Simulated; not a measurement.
# O_P in BP (F-43m), charge +1, part 2 of 2

How does the lattice of BP (F-43m) respond to O_P at charge +1, and which states lie at the filling edge? The model is a cell of 54 host atoms with 1 P taken out and 1 O put in.

Plane-wave PAW DFT, r2SCAN; relaxation and single points of a defect supercell at fixed charge in a uniform background.

So far: The structure; Relaxation, r2SCAN.

## (3) Levels and charges at this geometry

Level of this step: plane-wave PAW DFT, r2SCAN; single point of a charged defect supercell on the structure relaxed with r2SCAN; PAW set soft_1.

This run also reports how far each state near the gap is spread, and the spin density at the nuclei.

Contents of qp1_M2.point/input.yaml:

```yaml
crystal:
  checkpoint: "../qp1_M2.relax.run"
  host: checkpoint
total_charge: 1
basis:
  ecutwfc: 500
  xc_grid: 2
hamiltonian:
  xc: r2scan
  pseudopotentials: { kind: paw, paw: { folder: soft_1 } }
kpoints:
  mp_grid: { grid: [2, 2, 2], shift: [0.5, 0.5, 0.5] }
magnetization:
  spin_polarized: true
  initial_magnetization: 2
  spin_locking: { lock_magnetization: hard }
scf:
  occupations: { method: fixed }
  max_iter: 100
output:
  forces: true
  eigenvalues: true
  charged_corrections:
    epsilon: 9.31
    static_epsilon: 9.42
    defect_position: [0.25, 0.583333, 0.583333]
  eigenstates: { localisation: true }
  populations: true
  efg: {}
  band_densities: [{ bands: [v1, v1] }, { bands: [c1, c1] }]
  write_density: true
  write_potential: true
  volumetric_format: npy
checkpoint:
  read: "../qp1_M2.relax.run"
  write: "../qp1_M2.point.run"
  compress: false
  write_wavefunctions: false
  write_every: 100000
```

Launch:

```console
> dft run input.yaml --threads 4 --pin off --max-ram 7536MiB --backend cpu --events-out ev --progress --plain --runs-dir out
```

Numbers of over 12 decimals in the logs are rounded to 6 here.

Log:

```text
[...]
crystal.checkpoint: the structure is that of <dir>, a `relax` run, at its step 13: its result, under r2scan at a charge of 1 e; 54 atoms read, 0 with a starting moment; crystal.structure_sha256 for this input is
[...]
Crystal: 54 atoms, lattice volume = 630.129 Å³
Basis set: ecut = 500 eV, 16049 PW (Γ), exchange–correlation on 144×144×144 points (8 copies of the dense FFT grid, shifted against one another)
Bands: 163, of which v1, the nominal top of the filled ones, is band 108 counted from 1 (107 counted from 0)
Symmetry: 1 space group operations
[...]
k-points: 4 of 8 (time reversal used)
[...]
Stability of the state it starts from, as read at its close in the collinear treatment: not read, because the mixer in use, unlike msr1, does not test its closes by its own steps (another_mixer); its run was given moments
Starting moments: Σ|m| = 2 μB on 54 of 54 sites; this step starts from the density that it was given
[...]
SCF iter   1: F=—  HF=-24564.649403 eV  |F-HF|=—  |Δ(HF+E_count)|=         —  Δρ=1.56e-6 (↑1.56e-6 ↓1.56e-6)  dr2=5.23e-8  dr2_τ=4.50e-10  dr2_m=1.73e-11  M=2.000 μB ∫|m|=2.125 μB  β_m=1.20  ethr=7.67e-11  ⟨swp⟩=3.1  Hψ=3078  notcnv=0
[...]
SCF iter   2: F=-24564.649403 eV  HF=-24564.649403 eV  |F-HF|=9.35e-9  |Δ(HF+E_count)|=   7.88e-9  Δρ=1.18e-6 (↑1.17e-6 ↓1.18e-6)  dr2=3.01e-8  dr2_τ=2.65e-10  dr2_m=3.32e-12  M=2.000 μB ∫|m|=2.125 μB  ethr=2.42e-11  ⟨swp⟩=8.1  Hψ=5878  notcnv=0
SCF 1 converged in 2 iterations: F = -24564.649403 eV  dr2 = 3.01e-8
[...]
this state was not tested for a lower state beside it, because the mixer in use, unlike msr1, does not test its closes by its own steps (another_mixer; see scf.mixing.algorithm and scf.lower_state_search)
SCF converged after 2 iterations
Magnetization: 2.0000 μB (109.0000 up, 107.0000 down)
Absolute magnetization: 2.1280 μB (∫|ρ↑−ρ↓|, with the PAW one-centre terms)
[...]
Per-site moments (μB) at R_I (Å): [(0.013191, 0.806903), (0.00893771, 0.807378), (0.021423, 0.806784), [... 51 left out ...]
Free energy (F): -24564.649403 eV
[...]
Internal energy: -24564.649403 eV  (E = F + TS)
E sigma→0 (E₀):  -24564.649403 eV
Fermi energy:    9.207534 (↑ 9.655390, ↓ 8.759678) eV
[...]
--- Forces (eV/Å), atoms counted from 1 ---
  atom   1  B     -0.00196878    -0.00170859     0.00255039
  atom   2  P      0.00175647    -0.00065050    -0.00369971
  [... 1 atom left out ...]
  atom   4  P     -0.00340766     0.00045606    -0.00623982
  [... 5 atoms left out ...]
  atom  10  O      0.00209894    -0.00606703     0.00192260
  [... 5 atoms left out ...]
  atom  16  P      0.00533628    -0.00130747     0.00137223
  atom  17  B      0.00345314    -0.00052107     0.00069995
  [... 10 atoms left out ...]
  atom  28  P     -0.00016410     0.00492456     0.00108717
  atom  29  B     -0.00843564     0.00563028    -0.00402204
  [... 3 atoms left out ...]
  atom  33  B      0.00014543    -0.00027780     0.00078071
  [... 1 atom left out ...]
  atom  35  B      0.00443075     0.00325111     0.00614148
  [... 10 atoms left out ...]
  atom  46  P     -0.00037562    -0.00303801    -0.00689041
  [... 5 atoms left out ...]
  atom  52  P      0.00578578    -0.00256178     0.00024694
  [... 2 atoms left out ...]
  max |Σ_I F_I| component: 3.52e-3 eV/Å
--- PAW observables at the nuclei: V_zz in 10²¹ V/m², potentials from the cell's mean, atoms counted from 1 ---
  [... 6 lines on atoms farther from the defect left out ...]
  atom   4  P  V_zz =    +0.980813   η = 0.9061   by run symmetry: allowed
            electrostatic potential = -1494.684848 V   contact ρ = 16084.647181 e/Å³   contact ρ_s (e/Å³): all electrons -0.006584, valence -0.007898
  [... 10 lines on atoms farther from the defect left out ...]
  atom  10  O  V_zz =   -15.465185   η = 0.0012   by run symmetry: allowed
[...]
atom  16  P  V_zz =    +1.035479   η = 0.7989   by run symmetry: allowed
[...]
atom  17  B  V_zz =    +1.386579   η = 0.2580   by run symmetry: allowed
[...]
atom  28  P  V_zz =    +1.035401   η = 0.8002   by run symmetry: allowed
[...]
atom  29  B  V_zz =    +1.372581   η = 0.2612   by run symmetry: allowed
[...]
atom  33  B  V_zz =    +0.663592   η = 0.0965   by run symmetry: allowed
[...]
atom  35  B  V_zz =    +1.365529   η = 0.2686   by run symmetry: allowed
[...]
atom  46  P  V_zz =    +0.983216   η = 0.9040   by run symmetry: allowed
[...]
atom  52  P  V_zz =    -1.453687   η = 0.6905   by run symmetry: allowed
[...]
--- Charged-cell corrections in eV (Makov–Payne, q = +1.000 e, ε = 9.310 of the electrons, 9.420 with the ions) ---
[...]
E_corr1          = +0.260537  (monopole, q²α_M/2εL)
  F Makov-Payne    = n/a  (the rows are of the electrons' constant alone; dft place-levels tells what screens the charge)
[...]
--- Band table (eV; the first three rows and the last of 8) ---
[...]
[... further k-points left out ...]
--- Löwdin populations: 54 sites ---
  site symbol       q [e]    m [muB]
     0      B      3.6155     0.0211
     1      P      4.2800     0.0139
  [... 1 atom left out ...]
     3      P      4.3344     0.0145
  [... 5 atoms left out ...]
     9      O      6.3202     0.0741
  [... 5 atoms left out ...]
    15      P      4.3342     0.0141
    16      B      3.2246     0.0387
  [... 10 atoms left out ...]
    27      P      4.3340     0.0140
    28      B      3.2241     0.0387
  [... 3 atoms left out ...]
    32      B      3.5635     0.7109
  [... 1 atom left out ...]
    34      B      3.2209     0.0448
  [... 10 atoms left out ...]
    45      P      4.3341     0.0144
  [... 5 atoms left out ...]
    51      P      4.3332     0.0146
  [... 2 atoms left out ...]
  spilling = 0.008244 (of n_electrons = 216.000000)
--- Band densities, each state counted as filled ---
  window                                       electrons  max residual (eV)  cut levels
  bands: [v1, v1]                    1.000000 + 1.000000             3.0e-5           0
  bands: [c1, c1]                    1.000000 + 1.000000             3.4e-5           0
```

The job ended after 63 s (4 threads of Arm Neoverse V1, shared host; peak memory 3 GiB; 4.1 min of CPU time).

States next to the filling edge at the first k-point, on the run's own zero (eigenstates.tsv). The participation number counts the atoms that a state is spread over, of 54; bands count from 0.

```tsv
spin	band	energy (eV)	occupation	participation	largest share on	share
down	101	7.541	1.00	43.1	B39	0.05
down	102	7.586	1.00	46.4	B53	0.03
down	103	7.865	1.00	48.1	B15	0.03
down	104	7.922	1.00	50.9	B11	0.03
down	105	7.957	1.00	51.3	B45	0.03
down	106	8.760	1.00	49.6	B9	0.03
down	107	8.852	0.00	51.6	B9	0.03
down	108	10.159	0.00	20.8	B33	0.14
down	109	10.925	0.00	52.1	B33	0.03
down	110	10.986	0.00	52.2	P40	0.03
down	111	11.039	0.00	50.9	P24	0.03
up	103	7.801	1.00	48.3	B27	0.03
up	104	7.824	1.00	48.6	B11	0.03
up	105	7.914	1.00	50.6	B3	0.03
up	106	8.673	1.00	42.2	B33	0.08
up	107	8.691	1.00	49.2	B9	0.03
up	108	9.302	1.00	8.8	B33	0.31
up	109	10.741	0.00	42.0	B33	0.06
up	110	10.953	0.00	52.0	P24	0.03
up	111	10.959	0.00	52.3	P40	0.03
up	112	11.186	0.00	49.4	B41	0.03
up	113	11.267	0.00	47.3	P16	0.03
```

Under r2SCAN at the first k-point of a 2×2×2 shifted mesh, the highest filled state is spin up, spread over 9 of 54 atoms, and the lowest empty one, 0.45 eV below it, is spin down, spread over 52 of 54 atoms.

Valence electrons by atom (Löwdin), nearest atoms first, with the excess over far atoms of the same element, which can also hold differences between inequivalent host sites (the log counts sites from 0):

```tsv
atom	distance from the centre (Å)	electrons	excess
O10	0.42	6.320	-
B17	1.76	3.225	-0.383
B35	1.76	3.221	-0.387
B29	1.77	3.224	-0.384
B33	2.24	3.563	-0.045
P52	3.13	4.333	0.052
P16	3.14	4.334	0.053
P46	3.14	4.334	0.053
```

The largest moments in the atoms' spheres: B33 0.27, O10 0.06, B31 0.03, B19 0.03, B49 0.03, B45 0.02 μB.

Isotropic hyperfine couplings from the contact spin densities (Fermi contact term with core polarisation, no dipolar part), the largest:

```tsv
atom	isotope	distance from the centre (Å)	contact spin density (e/Å³)	A (MHz)
O10	17O	0.42	1.60	-71.7
B33	11B	2.24	0.658	69.9
P8	31P	3.24	-0.279	-37.4
P26	31P	3.24	-0.272	-36.4
P14	31P	3.23	-0.271	-36.4
B19	11B	4.91	0.148	15.7
B49	11B	4.90	0.148	15.7
B31	11B	4.90	0.147	15.7
P48	31P	3.20	0.115	15.5
P6	31P	3.21	0.115	15.5
```

Spin density in the ac plane at fractional y = 0.583, through the centre, with atoms of P and O within 0.45 Å of it.

Ten even steps from '0' (-0.01 e/Å³) to '9' (0.17 e/Å³), each cell a mean:
```
000000000000000000000000000
000000000000000000000010000
000000000000000000000000000
100000111000000000000000001
110000111000000000000000001
110000011100000000000000001
110001001100000000000000000
000002100000000000000000000
000003730000000000000000000
000002981000000000000000000
000000121000000000000000000
000000000000000000000000001
100001122211000001000000001
100001235542100001000000001
110000136774210001100000000
011000013553210000110000000
001110000011000000000000000
000000000000000000000000000
000000000011110000000000000
000000110001110001100000011
000000111000000001110000001
100000012100000001211000001
000000001110000001111000000
000000000010000000010000000
```
Columns run along a (9.6 Å), rows up along c (9.6 Å). Atoms in or near the plane, at fractional coordinates: P at (0.25, 0.25), O at (0.23, 0.64), P at (0.25, 0.92), P at (0.59, 0.25), P at (0.58, 0.58), P at (0.58, 0.91), P at (0.92, 0.25), P at (0.93, 0.58), P at (0.92, 0.92).

Electrostatic potential energy in the ac plane at fractional y = 0.583, through the centre, with atoms of P and O within 0.45 Å of it. With pseudopotentials it is smooth inside the atoms' cores, unlike the true potential.

Ten even steps from '_' (-40 eV) to '@' (12 eV), each cell a mean:
```
%%%%%%%%++____::**%%##%%%%++..__::**%%%%%%%%++..__::**
##%%@@%%**______::##@@@@%%**..____::##%%@@%%**..____..
==%%@@@@%%==______++%%@@@@%%==______==%%@@@@%%==______
++%%@@@@@@%%++::--++%%@@@@@@%%++::::++%%@@@@@@%%++--::
##%%@@@@@@@@%%####%%@@@@@@@@@@@@####%%%%@@@@@@@@@@%%##
##%%@@@@@@@@@@%%##%%@@@@@@@@@@@@@@%%%%%%@@@@@@@@@@@@%%
++++##%%%%##%%##++++##@@@@%%%%@@@@%%**##%%@@@@%%@@@@%%
**==++##++::--****==++%%%%**++**%%%%##**%%%%##++++##%%
%%##**##**..__::**##**%%%%==____--##%%%%%%%%**..__..++
**%%%%@@%%++::::**@@%%@@%%++______--##@@@@@@##..____..
==%%@@@@@@@@####%%@@@@@@@@##--____..++%%@@@@%%++..____
==%%@@@@@@@@@@@@@@@@@@@@@@@@##==::--**%%@@@@@@%%++--::
##%%@@@@@@@@@@@@@@@@@@@@@@@@@@%%####%%@@@@@@@@@@@@%%##
%%%%@@@@@@@@@@@@@@@@@@@@@@@@@@@@@@%%%%%%@@@@@@@@@@@@%%
**##%%@@@@@@@@@@@@%%@@@@@@@@@@@@@@%%**##%%@@%%%%%%@@%%
****##%%##++**##%%%%##%%%%##++**##%%****%%%%**==++##%%
%%%%%%%%++..__::**%%##%%%%++..__::**%%%%%%%%++..__::**
##%%@@%%**..____::##%%%%%%**..____::##%%@@%%**..____..
++%%@@@@%%==______==%%@@@@%%==______==%%@@@@%%==______
**%%@@@@@@%%++::::++%%@@@@@@%%++::::++%%@@@@@@%%++----
%%@@@@@@@@@@%%######%%@@@@@@@@%%######%%@@@@@@@@@@%%##
%%%%@@@@@@@@@@@@%%%%@@@@@@@@@@@@@@%%%%@@@@@@@@@@@@@@%%
**##%%@@%%%%@@@@%%####@@@@@@%%@@@@%%####%%@@%%%%@@@@##
****%%%%##++++##%%****%%%%##++**##%%##**##%%##++++##%%
```
Columns run along a (9.6 Å; values clipped at the 3rd and 97th percentile), rows up along c (9.6 Å). Atoms in or near the plane, at fractional coordinates: P at (0.25, 0.25), O at (0.23, 0.64), P at (0.25, 0.92), P at (0.59, 0.25), P at (0.58, 0.58), P at (0.58, 0.91), P at (0.92, 0.25), P at (0.93, 0.58), P at (0.92, 0.92).

Valence density in the ac plane at fractional y = 0.583, through the centre, with atoms of P and O within 0.45 Å of it. It is the smooth field of the valence electrons, not physical close to the nuclei.

Ten steps, logarithmic in the rise over the least value, from '_' (0.1 e/Å³) to '@' (6.5 e/Å³), each cell a mean:
```
======++++====++++======++++++==++++======++++++==++++
==----==++==::--++====--==++==::--++====--==++==::::++
==--::::--====--====--::::--====--====--::::--====--==
==--::..::--==++++==--....::--==++++==--::....--==++++
++==::....::--++++==--..____..--==++==--::____..--==++
++==--::::::--==++==--::......::--======::......::--==
========++++++========------------======------------==
======++##%%%%**++====================================
++======**@@@@%%**======++++====++++========++++====++
++==----==##@@%%**==----==++==::--++==------====--::==
==--::..::==****++--....::====----====--::::--====--==
==--::______::----::______::--==++++==--..__..--==++++
++--::________......________::--==++==--..____..--==++
====--..........::::..........::--====--::......::--==
====------::::----------::::::----======------------==
======================================================
========++++==++++======++++====++++======++++====++++
==----==++==::--++++==--==++++::--++====--==++==::--++
==--::::--==----====------======--====--::::--====--==
==--....::--==++++==--::..::--==++++==--::....--==++++
==--::____::--==++==--::____::--==++==--::____..--==++
====::......::--====--::......::--======--......::--==
======----------======------------======------------==
======================================================
```
Columns run along a (9.6 Å), rows up along c (9.6 Å). Atoms in or near the plane, at fractional coordinates: P at (0.25, 0.25), O at (0.23, 0.64), P at (0.25, 0.92), P at (0.59, 0.25), P at (0.58, 0.58), P at (0.58, 0.91), P at (0.92, 0.25), P at (0.93, 0.58), P at (0.92, 0.92).

From the caveats of place-levels on the r2SCAN run of this state at a 2×2×2 shifted mesh, each cut to its opening words:

- charge +1 (2 μB): it parts from the run at its places by a charge that spreads by about 3.3 Å along one vector (1.4 Å or more is wide), by its potential at epsilon 9.31, taken [...]
- charge +1 (2 μB): its alignment with the host at atomic sites is doubtful: the mean over the far sites moves by -0.0996 eV from their farther parts to their nearer, more than [...]
- charge +1 (2 μB): its moments are held at its close (magnetization.spin_locking), by a field of 0.609 eV a Bohr magneton, and its energy and levels are of the state that this [...]
- charge +1 (2 μB): filled levels lie above empty ones at the fixed electron count
- charge +1 (2 μB): flagged: stability check not made

## (4) Outcome

```
charge                                                                 : +1
total moment                                                           : 2.00 μB, locked in the input
energy over the lowest state of this charge, uncorrected               : 1.08 eV
energy gained in the first finished relaxation of this state as set up : 2.30 eV, from the randomly displaced start
largest displacement from the ideal sites                              : 0.42 Å
neighbours of O10                                                      : B 1.65, B 1.65, B 1.65, B 2.66, P 2.87, P 2.87, P 2.87 Å
move of O10 off its site                                               : 0.42 Å
highest filled state at the first k-point                              : spin up, spread over 9 of 54 atoms
lowest empty state at the first k-point                                : 0.45 eV below it, spin down, spread over 52 of 54 atoms
```

**Reading.** At charge +1 the cell relaxes by 2.30 eV from its start (a figure that depends in part on that start) in its first finished relaxation; after the last one (r2SCAN) atoms stand up to 0.42 Å from the ideal sites; at the first k-point the highest filled state is spread over 9 of 54 atoms and the lowest empty one lies 0.45 eV below it. place-levels (r2SCAN) holds charge +1 at 0 μB (lowest) and 2 μB (1.01 eV over the lowest), and puts (+1/0) at 0.39 eV above the valence top, with a gap of 1.41 eV. Another run of this charge, with another spin or start, lies 1.08 eV lower under r2SCAN at a 2×2×2 shifted mesh, so this is not the ground state. The energy fell by 2.297 eV from the randomly displaced start; against the sites as typed, O10 ends farthest off, by 0.42 Å, once the mean shift is taken out. Under r2SCAN the spin or a carrier reads as spread out; as far as it is, those hyperfine couplings shrink as the cell grows and aren't those of a centre alone. Keep in mind: r2SCAN makes the gap too small and tends to spread out bound carriers.

[Logs are printed without paths, hosts, clocks, repeated set-up lines and the standing remarks that a program may print on its own settings, such as how far it seeks lower states.]

[Hosts, paths, dates, database ids (printed as entryN), source tags and the programs' standing remarks are cut or masked in the printed files.]

[A defect's name tells the site on which it was built; relaxed atoms can leave that site.]

[For some hosts the program warned that the k-mesh of the response run may be too coarse for force constants and the static dielectric constant; such warnings are not shown here.]
